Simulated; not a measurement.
# HRh (Fm-3m): Grüneisen parameters, part 2 of 2

Does HRh (Fm-3m) expand much on heating, by its phonons?

DFT PBEsol, scalar-relativistic, plane waves, PAW; PAW set soft_1.

So far, highest frequency on the path or at a solved wavevector (cm⁻¹): step 2 (phonons on a q mesh) 696; step 4 (phonons at the other volume, volume ratio 0.97) 758.

### Step 5. Relaxing at another volume, volume ratio 1.03

The volume is scaled by 1.03 and held; symmetry leaves nothing to relax, so this is a single point. The modes can then be followed against volume.

input.yaml reads:

```yaml
crystal:
  lattice:
    - [0.0, 2.0145469795, 2.0145469795]
    - [2.0145469795, 0.0, 2.0145469795]
    - [2.0145469795, 2.0145469795, 0.0]
  atoms:
    - { symbol: H, position: [0.5, 0.5, 0.5] }
    - { symbol: Rh, position: [0.0, 0.0, 0.0] }
kpoints:
  mp_grid: { grid: [20, 20, 20] }
hamiltonian:
  xc: pbesol
  pseudopotentials: { kind: paw, paw: { folder: soft_1 }, xc_functional: pbe }
scf:
  occupations: { method: methfessel_paxton, width: 0.2 }
output:
  forces: true
  stress: true
  eigenvalues: true
```

Started as:

```sh
dft run input.yaml --threads 4 --pin off --max-ram 10240MiB --backend cpu --events-out ev --progress --plain --runs-dir out
```

Numbers of over 12 decimals in the logs are rounded to 6 here.

The log of the run:

```text
[...]
Crystal: 2 atoms, lattice volume = 16.352 Å³
Basis set: ecut = 420 eV, 331 PW (Γ), exchange–correlation on 40×40×40 points (8 copies of the dense FFT grid, shifted against one another)
Bands: 13, of which v1, the nominal top of the filled ones, is band 9 counted from 1 (8 counted from 0)
Symmetry: 48 space group operations
[...]
k-points: 256 of 8000
[...]
--- Band table (eV; the first three rows and the last of 256) ---
  k-point 0: bands = [... 5 lower, 16.6901, 16.6901, 16.6901, 18.2159, 18.2159, 31.0371, 34.3698, 36.1714]
  k-point 1: bands = [... 5 lower, 16.6501, 16.7222, 16.7222, 18.1922, 18.1922, 30.6291, 34.4747, 36.2912]
  k-point 2: bands = [... 5 lower, 16.5347, 16.8061, 16.8061, 18.1370, 18.1370, 29.7144, 34.7418, 36.6397]
  k-point 255: bands = [... 5 lower, 15.9356, 15.9356, 17.8176, 19.9869, 24.4286, 26.4534, 26.4534, 27.6985]
[key lines of the parts left out:]
SCF converged after 7 iterations
Free energy (F): -6354.451666 eV
Fermi energy:    19.536038 eV
P = ⅓ Tr σ = -7.1505 GPa (-71.505 kbar)
```

Wall time 1.1 s (4 threads of Intel Xeon Platinum 8375C at 2.90GHz (Ice Lake), shared host); peak memory 0.39 GiB; 3.4 s of CPU time.

This step gave:

```
pressure        : -7.150 GPa
volume per atom : 8.176 Å³
```

The run ends at a pressure of -7.15 GPa.

### Step 6. Phonons at the other volume, volume ratio 1.03

The phonons are repeated at this volume on the same k and q meshes.

input.yaml: that of step 5 with these lines changed.

```diff
@@ -16,4 +16,11 @@
 output:
-  forces: true
-  stress: true
   eigenvalues: true
+phonons:
+  method: dfpt
+  qmesh: [4, 4, 4]
+  temperatures: { t_max: 1000, t_step: 50 }
+  qpath:
+    path:
+      - [[0.0, 0.0, 0.0], [0.5, 0.0, 0.5], [0.625, 0.25, 0.625]]
+      - [[0.375, 0.375, 0.75], [0.0, 0.0, 0.0], [0.5, 0.5, 0.5], [0.5, 0.25, 0.75], [0.5, 0.0, 0.5]]
+    npoints: 10
```

The log of the run:

```text
[...]
Crystal: 2 atoms, lattice volume = 16.352 Å³
Basis set: ecut = 420 eV, 331 PW (Γ), exchange–correlation on 40×40×40 points (8 copies of the dense FFT grid, shifted against one another)
Bands: 13, of which v1, the nominal top of the filled ones, is band 9 counted from 1 (8 counted from 0)
Symmetry: 48 space group operations
k-points: 256 of 8000
[...]
k-point 255: bands = [... 5 lower, 15.9356, 15.9356, 17.8176, 19.9869, 24.4286, 26.4533, 26.4533, 27.6985]
[...]
ASR residual: 7.174e-5 → 0.000e0 eV/Å²; symmetrization residual: 3.710e-7 eV/Å²
  ASR residual per site (eV/Å²): 7.09e-6 7.17e-5
  Γ frequencies (cm⁻¹): 0.00 0.00 0.00 237.00 237.00 237.00
--- Phonons (arbitrary-q DFPT): 8 irreducible q on the 4×4×4 mesh ---
[...]
interpolated dispersion: 62 rows × 6 modes
[...]
[key lines of the parts left out:]
SCF converged after 8 iterations
Free energy (F): -6354.451666 eV
Fermi energy:    19.536031 eV
```

The job ended after 4.5 min (4 threads; peak memory 4.2 GiB; 17 min of CPU time).

Numbers from this step:

| Quantity | Value |
| --- | --- |
| sum-rule residual before enforcement | 7.17e-5 eV/Å² |
| highest frequency on the path or at a solved wavevector | 634.1 cm⁻¹ |
| mean frequency | 277.3 cm⁻¹ |
| Debye temperature (second moment) | 593 K |
| logarithmic mean frequency | 229.1 cm⁻¹ |
| highest optical mode at the zone centre (no LO-TO term) | 237 cm⁻¹ |
| lowest optical zone-centre mode | 237 cm⁻¹ |
| lowest mode on the q mesh (acoustic modes at Γ apart) | 69.21 cm⁻¹ |
| zero-point energy per atom | 51.56 meV |
| heat capacity at 300 K | 20.98 J/(mol atoms K) |
| vibrational entropy at 300 K | 24.79 J/(mol atoms K) |

Frequencies (cm⁻¹) solved at each irreducible wavevector; negative means imaginary. Frequencies by wavevector, by row:

```
q in reciprocal lattice units  star  mode 1  mode 2  mode 3  mode 4  mode 5  mode 6
                        0 0 0     1       0       0       0     237     237     237
                     0 0 0.25     8    69.2    69.2   135.3   368.4   368.4   462.5
                     0 0 -0.5     4   113.9   113.9   225.1   487.1   487.1   634.1
                  0 0.25 0.25     6    97.3    97.3     135   257.1   257.1   538.1
                  0 0.25 -0.5    24   127.2   135.4   189.8   374.1   425.4   495.1
                 0 0.25 -0.25    12    93.7   132.1   180.4   321.3   466.9   574.9
                  0 -0.5 -0.5     3     152     152   160.6   276.4   276.4   419.6
              0.25 -0.5 -0.25     6   130.2   166.2   166.2   339.7   339.7   505.5
```

The highest optical mode at the zone centre (no LO-TO term) is 237.0 cm⁻¹, -107.1 cm⁻¹ against the base run.

### Step 7. Grüneisen parameters

The Grüneisen parameter of a mode is minus the logarithmic change of its frequency with volume, −d ln ω / d ln V; weighted by heat capacity it gives the expansion.

This step gave:

```
bulk modulus : 260.8 GPa
```

The phonon branches at the labelled points (cm⁻¹):

```
    point  branch 1  branch 2  branch 3  branch 4  branch 5  branch 6
        Γ         0         0         0       344       344       344
  halfway       104       104       147       359       359       601
        X       160       160       174       373       373       493
  halfway       156       165       175       394       422       482
        U       145       176       179       448       457       524
jump to K       145       176       179       448       457       524
  halfway        79       106       170       378       510       595
        Γ         0         0         0       344       344       344
  halfway        76        76       153       448       448       531
        L       122       122       242       554       554       696
  halfway       127       152       214       496       499       616
        W       142       176       176       424       424       571
  halfway       153       166       176       382       471       480
        X       160       160       174       373       373       493
```

The same for volume x 0.97:

```
point  branch 1  branch 2  branch 3  branch 4  branch 5  branch 6
    Γ         0         0         0       434       434       434
    X       167       167       188       458       458       564
    U       154       188       192       522       531       593
    K       154       188       192       522       531       593
    Γ         0         0         0       434       434       434
    L       131       131       259       620       620       758
    W       155       187       187       503       503       636
    X       167       167       188       458       458       564
```

The same for volume x 1.03:

```
point  branch 1  branch 2  branch 3  branch 4  branch 5  branch 6
    Γ         0         0         0       237       237       237
    X       152       152       161       276       276       420
    U       135       165       167       369       378       453
    K       135       165       167       369       378       453
    Γ         0         0         0       237       237       237
    L       114       114       225       487       487       634
    W       130       166       166       340       340       506
    X       152       152       161       276       276       420
```

The first set of phonon branches as a text plot (rows in cm⁻¹):

```
    742 |
    711 |                                        *
    679 |                                      ** **
    647 |                    **                     **
    616 |      **           *  *              *       *
    584 |        *         *    *            *         ****
    553 |    **   **             *              ****       *
    521 |   *       *     * *****           * **    **      **
    490 |            *** * *      **       * *        **      ***
    458 |               ***      *          *           *   ***
    426 |  *           *** ****   ***     **             ***
    395 |             **       *    *    **                 ** *
    363 | *  **********         **** *  **                    ***
    332 |****                       ****
    300 |
    268 |
    237 |                                      *******
    205 |                  ****               *       ***
    174 |       *************  **            *         **********
    142 |      * ****  ***** *** *         **      ************
    111 |   *****           *** * **      *   ********
     79 |  * **                ***  *    *  **
     47 | ***                     ****  * **
     16 |**                          *****
         Γ           X  U|K            Γ         L        W     X
```

Mode Grueneisen parameter -dln(w)/dln(V), modes matched by rank; at Γ the acoustic branches take the value of a neighbouring point of the path. The mode Grüneisen parameters at the labelled points ():

```
    point  branch 1  branch 2  branch 3  branch 4  branch 5  branch 6
        Γ      2.27      2.27      3.28     10.07     10.07     10.07
  halfway      2.04      2.04      2.84      9.18      9.18      3.52
        X      1.60      1.60      2.60      8.41      8.41      4.92
  halfway      1.78      1.93      2.49      7.49      6.60      5.12
        U      2.21      2.17      2.29      5.77      5.66      4.50
jump to K      2.21      2.17      2.29      5.77      5.66      4.50
  halfway      3.29      2.48      3.10      8.18      4.58      3.60
        Γ      3.68      2.24      3.00     10.07     10.07     10.07
  halfway      3.05      3.05      3.69      5.83      5.83      4.33
        L      2.38      2.38      2.34      4.02      4.02      2.97
  halfway      2.60      2.27      2.28      4.84      4.76      3.49
        W      2.87      1.95      1.95      6.53      6.53      3.84
  halfway      2.37      1.68      2.39      8.03      5.33      5.15
        X      1.60      1.60      2.60      8.41      8.41      4.92
```

The mode Grüneisen parameters as a text plot (rows in ):

```
   9.92 |** *                     *** **
   9.57 |    **                         *
   9.22 |      *                 *   *
   8.86 |       **                   *   *
   8.51 | *       ****                                         **
   8.15 |             *         *        *                    * *
   7.80 |                           *     *                  *
   7.45 |              *       *                            *  *
   7.09 |
   6.74 |              **    **     *      *               *
   6.38 |                   *     **      *              ***
   6.03 |  *             * *
   5.68 |               ***                 *           *   ***
   5.32 |               *        ***       *           *      *
   4.97 |            *** * *                 *        *        **
   4.62 |   *       *     * *   *             *      **      *
   4.26 |         **         *** *        * *  *   **       *
   3.91 |  ****  *         *      ***      * *  ***      ***
   3.55 |      **           *   **   *** *  *         ***
   3.20 |**  **              ****       ********   ***
   2.85 |      *             ***     ****    ** ***     *****
   2.49 |       **  *****  **** ****          **********     ****
   2.14 |*******  **    **** ***    ****             ***** ****
   1.78 |       ***** ***   *                            ********
         Γ           X  U|K            Γ         L        W     X
```

(dS/dlnV)/C_V. The thermodynamic Grueneisen parameter by temperature:

```
temperature (K)  thermodynamic Grueneisen parameter
             50                                2.65
            100                                2.90
            150                                3.29
            200                                3.52
            250                                3.65
            300                                3.72
            350                                3.77
            400                                3.80
            450                                3.82
            500                                3.83
            550                                3.84
            600                                3.85
            650                                3.86
            700                                3.86
            750                                3.87
            800                                3.87
            850                                3.87
            900                                3.88
            950                                3.88
           1000                                3.88
```

Gamma C_V/(B V) at the static volume. Volume expansion against temperature:

```
temperature (K)  volume expansion (1e-6/K)
             50                       8.25
            100                       21.8
            150                       34.9
            200                       45.8
            250                       53.8
            300                       59.4
            350                       63.4
            400                       66.4
            450                       68.5
            500                       70.1
            550                       71.4
            600                       72.3
            650                       73.1
            700                       73.7
            750                       74.2
            800                       74.7
            850                       75.0
            900                       75.3
            950                       75.6
           1000                       75.8
```

### Step 8. Outcome

| Property | Result |
| --- | --- |
| bulk modulus | 261 GPa |
| thermodynamic Grüneisen parameter at 300 K | 3.722 |
| volume expansion at 300 K, estimated | 59.41 × 10⁻⁶ K⁻¹ |

What this shows: By this estimate the volume grows by 59.4 × 10⁻⁶ per kelvin at 300 K. The highest optical mode at Γ goes from 434 to 237 cm⁻¹ as the cell grows, a Grüneisen parameter of 10.07. Mode parameters on the path run from 1.6 to 10, with a median of 3.5. Branches are matched by rank, so values near crossings are rough. The expansion is the Grüneisen estimate at the static volume, with the static bulk modulus. Some magnetic starts kept moments in single points, but the one carried on lost them, and the others were not relaxed, so the runs shown are non-magnetic; if the real compound is magnetic, its cell and modes can differ much. With no gap, or one that is small against the smearing, the frequencies hang on the k mesh and the smearing, most of all near Kohn anomalies. The PAW files were made for PBE and serve the other functionals too.

[Logs are printed without paths, hosts, clocks, repeated set-up lines and the standing remarks that a program may print on its own settings, such as how far it seeks lower states.]

[Hosts, paths, dates, database ids (printed as entryN), source tags and the programs' standing remarks are cut or masked in the printed files.]
